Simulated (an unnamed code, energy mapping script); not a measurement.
## Spin model of CrP2S7 monolayer from collinear orders

Aim: the exchange couplings of CrP2S7 monolayer from the energies of a few collinear orders, and the ordering temperature that they give.

Method: PBEsol; plane waves, collinear spin, no spin–orbit coupling, in the unnamed code.

In doubt: warnings of the run leave room for a lower electronic state (step 3), so energies may not be the lowest and differences between runs may mislead.

### Step 1. Set-up

The cell holds 10 atoms: 1 Cr, 7 S and 2 P. Its edges and angles: a = 6.393 Å, b = 6.393 Å, c = 18.520 Å, α = 90.0°, β = 90.0°, γ = 95.7°. It derives from CrP2S7. one layer cut from the bulk crystal, unrelaxed, 15 A of vacuum. Vacuum lies along c.

The cell comes from a database of computed structures, and need not be the one that the compound takes in experiment.

No correction acts on the open shell here, which makes this the cheap baseline.

### Step 2. Order 1: parallel, cell A of 20 atoms

Each cell gets its own parallel run on the same mesh, so that most of the mesh error cancels in the differences.

Contents of input.yaml:

```yaml
crystal:
  lattice:
    - [6.392835054, 5.0e-09, 0.0]
    - [-1.280826, 12.721353892, 0.0]
    - [0.0, 0.0, 18.519958]
  atoms:
    - { symbol: Cr, position: [0.506891, 0.2465545, 0.5], spin: 3.0 }
    - { symbol: Cr, position: [0.506891, 0.7465545, 0.5], spin: 3.0 }
    - { symbol: S, position: [0.505147, 0.082182, 0.559537] }
    - { symbol: S, position: [0.505147, 0.582182, 0.559537] }
    - { symbol: S, position: [0.209527, 0.2739945, 0.576631] }
    - { symbol: S, position: [0.209527, 0.7739945, 0.576631] }
    - { symbol: S, position: [0.343746, 0.1448135, 0.404969] }
    - { symbol: S, position: [0.343746, 0.6448135, 0.404969] }
    - { symbol: S, position: [0.710373, 0.328127, 0.595031] }
    - { symbol: S, position: [0.710373, 0.828127, 0.595031] }
    - { symbol: S, position: [0.452011, 0.3952365, 0.423369] }
    - { symbol: S, position: [0.452011, 0.8952365, 0.423369] }
    - { symbol: S, position: [0.835636, 0.2474265, 0.440463] }
    - { symbol: S, position: [0.835636, 0.7474265, 0.440463] }
    - { symbol: P, position: [0.962503, 0.3304445, 0.52683] }
    - { symbol: P, position: [0.962503, 0.8304445, 0.52683] }
    - { symbol: S, position: [0.015556, 0.492222, 0.5] }
    - { symbol: S, position: [0.015556, 0.992222, 0.5] }
    - { symbol: P, position: [0.339111, 0.0187485, 0.47317] }
    - { symbol: P, position: [0.339111, 0.5187485, 0.47317] }
magnetization:
  spin_polarized: true
kpoints:
  mp_grid: { grid: [6, 3, 1] }
hamiltonian:
  xc: pbesol
scf:
  occupations: { method: fermi_dirac, width: 0.05 }
output:
  eigenvalues: true
```

Command:

```bash
dft run input.yaml --threads 4 --pin off --max-ram 8192MiB --backend cpu --events-out ev --progress --plain --runs-dir out
```

Numbers of over 12 decimals in the logs are rounded to 6 here.

Output:

```text
Engine: dft, aarch64-unknown-linux-gnu
Pseudopotentials: kind: paw
Pseudopotential: Cr, paw, valence charge 14, recommended cutoff 420 eV (normal), Cr.paw
Pseudopotential: S, paw, valence charge 6, recommended cutoff 420 eV (normal), S.paw
Pseudopotential: P, paw, valence charge 5, recommended cutoff 420 eV (normal), P.paw
Functional definition: PBEsol
  exchange = pbesol_x
  correlation = pbesol_c
Crystal: 20 atoms, lattice volume = 1506.145 Å³
Basis set: ecut = 420 eV, 29459 PW (Γ)
Bands: 89, of which v1, the nominal top of the filled ones, is band 66 counted from 1 (65 counted from 0)
Symmetry: 2 space group operations
Space group: C2 (ITA 5), of the structure as read, at distance tolerance 1.1e-4 Å
Magnetic group: BNS 5.13 (UNI 20), of the structure as read, at distance tolerance 1.1e-4 Å
k-points: 10 of 18 (time reversal used)
Non-local potential: Cr, projectors of the file, l = 0: 3, l = 1: 2, l = 2: 3, l = 3: 1
Non-local potential: S, projectors of the file, l = 0: 2, l = 1: 2, l = 2: 2
Non-local potential: P, projectors of the file, l = 0: 2, l = 1: 2, l = 2: 2
PAW form: soft (Blöchl's): semilocal exchange-correlation on the pseudo side does not see the compensation charge
PAW frozen core: Cr, regenerated for the run's functional, and the local potential with it (the file was generated under x = pbe(κ = 0.804, μ = 0.219515), c = pbe(β = 0.066725))
PAW frozen core: S, regenerated for the run's functional, and the local potential with it (the file was generated under x = pbe(κ = 0.804, μ = 0.219515), c = pbe(β = 0.066725))
PAW frozen core: P, regenerated for the run's functional, and the local potential with it (the file was generated under x = pbe(κ = 0.804, μ = 0.219515), c = pbe(β = 0.066725))
PAW one-centre angular grid: Cr, 590 points (default); XC on 64 Gauss nodes
PAW one-centre angular grid: S, 110 points (default); XC on 64 Gauss nodes
PAW one-centre angular grid: P, 110 points (default); XC on 64 Gauss nodes
Initial density: superposition of atomic densities (neutral atoms: chi_scale 0, normalization atom)
Starting moments: Σ|m| = 6 μB on 2 of 20 sites
Initial wavefunctions: pseudopotential atomic-orbital guess
Functional: x = pbesol(κ = 0.804, μ = 0.123457), c = pbesol(β = 0.046)
SCF iter   1: F=—  HF=-22057.093538 eV  |F-HF|=—  |Δ(HF+E_count)|=         —  Δρ=2.87e-2 (↑2.87e-2 ↓1.52e-2)  dr2=2.92e1  dr2_m=1.25e0  M=4.000 μB ∫|m|=4.798 μB  β_m=0.30  ethr=3.10e-3  ⟨swp⟩=8.4  Hψ=9204  notcnv=0  defer=1
Mixer restart at iter 1: flushing history
preconditioner: auto → LDOS  [metal: Δε(μ)=0.027 eV  Ē_g=9.281 eV  σ=0.050 eV  W_gap=0.13  n_scr=152 (ndim 8)  ℏωp=10.3 eV  f_vac=0.654  D(μ)=9.01/eV (n_scr^D=20)]
spin=Collinear: LDOS preconditioning applied to the charge; magnetization (m = ρ↑ − ρ↓) channel mixes plain (no charge-response kernel on spin).
SCF iter   2: F=—  HF=-22053.424168 eV  |F-HF|=—  |Δ(HF+E_count)|=    3.67e0  Δρ=1.55e-2 (↑1.55e-2 ↓1.01e-2)  dr2=1.05e1  dr2_m=3.06e-1  M=4.000 μB ∫|m|=5.061 μB  β_m=0.46  ethr=3.10e-3  ⟨swp⟩=3.0  Hψ=3686  notcnv=0  defer=264
SCF iter   3: F=—  HF=-22052.520006 eV  |F-HF|=—  |Δ(HF+E_count)|=   9.04e-1  Δρ=3.99e-3 (↑2.55e-3 ↓3.99e-3)  dr2=4.67e-1  dr2_m=4.94e-2  M=4.000 μB ∫|m|=5.588 μB  β_m=0.51  ethr=3.10e-3  ⟨swp⟩=4.2  Hψ=3626  notcnv=0  defer=268
SCF iter   4: F=—  HF=-22052.629448 eV  |F-HF|=—  |Δ(HF+E_count)|=   1.09e-1  Δρ=1.90e-3 (↑1.40e-3 ↓1.90e-3)  dr2=6.36e-2  dr2_m=2.66e-2  M=4.000 μB ∫|m|=5.766 μB  β_m=0.58  ethr=3.54e-4  ⟨swp⟩=2.5  Hψ=2814  notcnv=0  defer=291
SCF iter   5: F=—  HF=-22052.661348 eV  |F-HF|=—  |Δ(HF+E_count)|=         —  Δρ=7.03e-4 (↑7.03e-4 ↓6.44e-4)  dr2=7.11e-3  dr2_m=5.46e-3  M=4.000 μB ∫|m|=5.852 μB  β_m=0.58  ethr=4.82e-5  ⟨swp⟩=3.1  Hψ=3607  notcnv=0  defer=299
SCF iter   6: F=—  HF=-22052.663045 eV  |F-HF|=—  |Δ(HF+E_count)|=   1.70e-3  Δρ=1.95e-4 (↑1.59e-4 ↓1.95e-4)  dr2=2.54e-4  dr2_m=3.68e-4  M=4.000 μB ∫|m|=5.863 μB  β_m=0.68  ethr=5.39e-6  ⟨swp⟩=2.6  Hψ=3125  notcnv=0  defer=299
SCF iter   7: F=—  HF=-22052.663250 eV  |F-HF|=—  |Δ(HF+E_count)|=   2.04e-4  Δρ=9.95e-5 (↑9.95e-5 ↓3.70e-5)  dr2=1.41e-4  dr2_m=5.13e-5  M=4.000 μB ∫|m|=5.874 μB  β_m=0.63  ethr=1.92e-7  ⟨swp⟩=2.3  Hψ=3166  notcnv=0  defer=299
SCF iter   8: F=—  HF=-22052.663207 eV  |F-HF|=—  |Δ(HF+E_count)|=   4.23e-5  Δρ=1.59e-5 (↑1.59e-5 ↓9.74e-6)  dr2=6.20e-6  dr2_m=1.02e-6  M=4.000 μB ∫|m|=5.873 μB  β_m=0.69  ethr=1.07e-7  ⟨swp⟩=2.0  Hψ=2814  notcnv=0  defer=299
SCF iter   9: F=—  HF=-22052.663222 eV  |F-HF|=—  |Δ(HF+E_count)|=   1.47e-5  Δρ=4.24e-6 (↑4.24e-6 ↓3.30e-6)  dr2=5.86e-7  dr2_m=7.99e-8  M=4.000 μB ∫|m|=5.873 μB  β_m=0.71  ethr=4.70e-9  ⟨swp⟩=3.2  Hψ=3868  notcnv=0  defer=299
SCF iter  10: F=—  HF=-22052.663223 eV  |F-HF|=—  |Δ(HF+E_count)|=   9.49e-7  Δρ=1.63e-6 (↑1.63e-6 ↓1.27e-6)  dr2=1.10e-7  dr2_m=1.45e-8  M=4.000 μB ∫|m|=5.873 μB  β_m=0.66  ethr=4.44e-10  ⟨swp⟩=2.1  Hψ=2818  notcnv=0  defer=299
SCF iter  11: F=-22052.663223 eV  HF=-22052.663223 eV  |F-HF|=8.31e-9  |Δ(HF+E_count)|=   1.11e-9  Δρ=8.00e-7 (↑8.00e-7 ↓3.88e-7)  dr2=1.63e-8  dr2_m=2.68e-9  M=4.000 μB ∫|m|=5.873 μB  ethr=7.58e-11  ⟨swp⟩=11.6  Hψ=8763  notcnv=0
SCF 1 converged in 11 iterations: F = -22052.663223 eV  dr2 = 1.63e-8
  greatest PAW one-centre occupation: 1.000 electrons in one spin orbital (limit 2), on the Cr atom at site 1 (counted from 0), in its partial waves of l = 0
SCF converged after 11 iterations
Magnetization: 4.0001 μB (68.0001 up, 63.9999 down)
Absolute magnetization: 5.8730 μB (∫|ρ↑−ρ↓|, with the PAW one-centre terms)
Spin contamination: 0.5044 ħ² per cell (⟨S²⟩ above its minimum at these occupations)
Per-site moments (μB) at R_I (Å): [(2.089192, 0.976640), (2.089192, 0.976640), (-0.053881, 0.842390), (-0.053881, 0.842390), (-0.034902, 0.834613), (-0.034902, 0.834613), (-0.025885, 0.843828), (-0.025885, 0.843828), (-0.025885, 0.843828), (-0.025885, 0.843828), (-0.034902, 0.834613), (-0.034902, 0.834613), (-0.053881, 0.842390), (-0.053881, 0.842390), (0.012786, 0.834613), (0.012786, 0.834613), (-0.00735039, 0.875025), (-0.00735039, 0.875025), (0.012786, 0.834613), (0.012786, 0.834613)]
Free energy (F): -22052.663223 eV
Harris-Foulkes:  -22052.663223 eV  (|F-HF|=8.31e-9)
Internal energy: -22052.595639 eV  (E = F + TS)
E sigma→0 (E₀):  -22052.629431 eV
Entropy (-TS):   -0.067584 eV (-3.379 meV/atom)
Fermi energy:    -2.898456 eV
--- Per-component energies (eV) ---
  E_band       = -1840.870340
  E_kinetic    = 2456.762822
  E_local      = -43776.866478  (includes V_loc(G=0)·N_el)
  E_nonlocal   = 696.581222
  E_hartree    = 20584.554163
  E_xc         = -1859.366402
  E_vxc        = -1810.165508  (∫ρ·V_xc dr)
  E_paw        = -12728.508881  (= ΣΔE_a)
  E_vpaw       = -576.301748  (= ΣTr[D̂ρ^β])
  E_aug_tail   = 0.000768  (compensation charges beyond the density's cutoff)
  E_ewald      = 12572.875473
  E_core_change = 1.371674  (= ΣΔE_core)
  E_smearing   = -0.067584  (= −TS)
  E_closure    = 0.000000  (closes the sum)
  Σ components = -22052.663223   (vs F -22052.663223, Δ=0.00e0)
--- Band table (eV; the first three rows and the last of 20) ---
  k-point 0 ↑: bands = [... 62 lower, -3.5510, -3.5088, -3.4884, -3.1610, -3.0307, -2.9290, -2.7988, -2.7178, ... 19 higher]
  k-point 1 ↑: bands = [... 62 lower, -3.5515, -3.5143, -3.3761, -3.2384, -3.0025, -2.9623, -2.7764, -2.7390, ... 19 higher]
  k-point 2 ↑: bands = [... 62 lower, -3.5515, -3.4706, -3.3761, -3.2466, -3.0244, -2.9623, -2.7764, -2.7473, ... 19 higher]
  k-point 9 ↓: bands = [... 62 lower, -3.5001, -3.4614, -1.5414, -1.5103, -1.3573, -1.3344, -1.2216, -1.2010, ... 19 higher]
```

The job ended after 2 min (4 threads of Arm Neoverse V1, shared host; peak memory 3.7 GiB; 7.2 min of CPU time).

In the SCF lines HF is the Harris–Foulkes energy and dr2 the Hartree energy of the density residual, in eV; the loop may stop once dr2 is under the threshold and the program's other checks hold. Hψ counts applications of the Hamiltonian.

Spin moment in the sphere by atom:

```
atom  spin moment in the sphere (μB)
 Cr1                            2.09
 Cr2                            2.09
  S3                           -0.05
  S4                           -0.05
  S5                           -0.03
  S6                           -0.03
  S7                           -0.03
  S8                           -0.03
  S9                           -0.03
 S10                           -0.03
 S11                           -0.03
 S12                           -0.03
 S13                           -0.05
 S14                           -0.05
 P15                            0.01
 P16                            0.01
 S17                           -0.01
 S18                           -0.01
 P19                            0.01
 P20                            0.01
```

The run ends ferromagnetic.

### Step 3. Compensated +− start in cell A (20 atoms)

This order reverses 2 of the 4 neighbours at 6.39 Å, counted for an average magnetic atom.

Changes to input.yaml since step 2:

```diff
@@ -7,3 +7,3 @@
     - { symbol: Cr, position: [0.506891, 0.2465545, 0.5], spin: 3.0 }
-    - { symbol: Cr, position: [0.506891, 0.7465545, 0.5], spin: 3.0 }
+    - { symbol: Cr, position: [0.506891, 0.7465545, 0.5], spin: -3.0 }
     - { symbol: S, position: [0.505147, 0.082182, 0.559537] }
```

Output:

```text
[...]
Crystal: 20 atoms, lattice volume = 1506.145 Å³
Basis set: ecut = 420 eV, 29459 PW (Γ)
Bands: 89, of which v1, the nominal top of the filled ones, is band 66 counted from 1 (65 counted from 0)
Symmetry: 1 space group operations
[...]
k-points: 10 of 18 (time reversal used)
[...]
Starting moments: Σ|m| = 6 μB on 2 of 20 sites
Starting magnetic order: antiferromagnet; a translation exchanges its spin sublattices: spin-degenerate at every k-point
[...]
SCF iter   1: F=—  HF=-22056.946341 eV  |F-HF|=—  |Δ(HF+E_count)|=         —  Δρ=2.30e-2 (↑2.30e-2 ↓2.30e-2)  dr2=2.95e1  dr2_m=1.23e0  M=0.000 μB ∫|m|=4.826 μB  β_m=0.30  ethr=3.10e-3  ⟨swp⟩=8.2  Hψ=4619  notcnv=0  defer=3
[...]
SCF iter  11: F=-22052.608789 eV  HF=-22052.608789 eV  |F-HF|=1.69e-9  |Δ(HF+E_count)|=   5.50e-6  Δρ=6.78e-7 (↑6.78e-7 ↓6.78e-7)  dr2=1.04e-8  dr2_m=3.98e-9  M=0.000 μB ∫|m|=5.695 μB  ethr=7.58e-11  ⟨swp⟩=11.7  Hψ=4595  notcnv=0
SCF 1 converged in 11 iterations: F = -22052.608789 eV  dr2 = 1.04e-8
[...]
WARN: an SCF from ferromagnetic starting moments (-3.00, -3.00, 0.00, 0.00, 0.00, 0.00, 0.00, 0.00, 0.00, 0.00, 0.00, 0.00, 0.00, 0.00, 0.00, 0.00, 0.00, 0.00, 0.00, 0.00 Bohr magnetons, atom by atom) was not made, by what the run has read of turns of its moments that order reads lower: the deck asks for what bars it, or types moments that do (magnetization.spin_polarized, in the input reference, names some of the ke [...]
SCF converged after 11 iterations
Magnetization: 0.0000 μB (66.0000 up, 66.0000 down)
Absolute magnetization: 5.6947 μB (∫|ρ↑−ρ↓|, with the PAW one-centre terms)
[...]
Per-site moments (μB) at R_I (Å): [(2.058149, 0.976640), (-2.058149, 0.976640), (-0.030362, 0.842390), (0.030362, 0.842390), (-0.039269, 0.834613), (0.039269, 0.834613), (-0.020604, 0.843828), (0.020604, 0.843828), (-0.020927, 0.843828), (0.020927, 0.843828), (-0.020733, 0.834613), (0.020733, 0.834613), (-0.055341, 0.842390), (0.055341, 0.842390), (0.010844, 0.834613), (-0.010844, 0.834613), (-0.00200952, 0.875025), (0.00200952, 0.875025), (0.00206676, 0.834613), (-0.00206676, 0.834613)]
Free energy (F): -22052.608789 eV
[...]
Internal energy: -22052.536357 eV  (E = F + TS)
E sigma→0 (E₀):  -22052.572573 eV
Entropy (-TS):   -0.072432 eV (-3.622 meV/atom)
Fermi energy:    -2.925405 eV
[...]
--- Band table (eV; the first three rows and the last of 20) ---
  k-point 0 ↑: bands = [... 62 lower, -3.5130, -3.4788, -3.3290, -2.9585, -2.7792, -1.7661, -1.4687, -1.2859, ... 19 higher]
  k-point 1 ↑: bands = [... 62 lower, -3.5312, -3.4565, -3.2341, -2.9886, -2.8020, -1.7592, -1.4329, -1.2884, ... 19 higher]
  k-point 2 ↑: bands = [... 62 lower, -3.5156, -3.4561, -3.2651, -3.0080, -2.7811, -1.6523, -1.4730, -1.3149, ... 19 higher]
  k-point 9 ↓: bands = [... 62 lower, -3.4951, -3.4597, -3.1817, -3.0411, -2.8718, -1.4836, -1.3950, -1.3447, ... 19 higher]
```

Elapsed: 64 s, on 4 threads; peak memory 3.6 GiB; 4.2 min of CPU time.

Spin moment in the sphere by atom:

```
atom  spin moment in the sphere (μB)
 Cr1                            2.06
 Cr2                           -2.06
  S3                           -0.03
  S4                            0.03
  S5                           -0.04
  S6                            0.04
  S7                           -0.02
  S8                            0.02
  S9                           -0.02
 S10                            0.02
 S11                           -0.02
 S12                            0.02
 S13                           -0.06
 S14                            0.06
 P15                            0.01
 P16                           -0.01
 S17                            0.00
 S18                            0.00
 P19                            0.00
 P20                            0.00
```

The run ends antiferromagnetic, 28.43 meV a magnetic atom above the parallel order of its cell (energies taken at zero occupation width, not the printed F).

(Continued in part 2 of 2.)

[Logs and program files are shortened in this print: banners, set-up blocks, solver, clock and traceback lines can be left out without a mark of their own.]

[Logs are printed without paths, hosts, clocks, repeated set-up lines and the standing remarks that a program may print on its own settings, such as how far it seeks lower states.]

[Hosts, paths, dates, database ids (printed as entryN), source tags and the programs' standing remarks are cut or masked in the printed files.]

[Where a cell is said to come from a database of computed structures, the database is the Materials Project.]
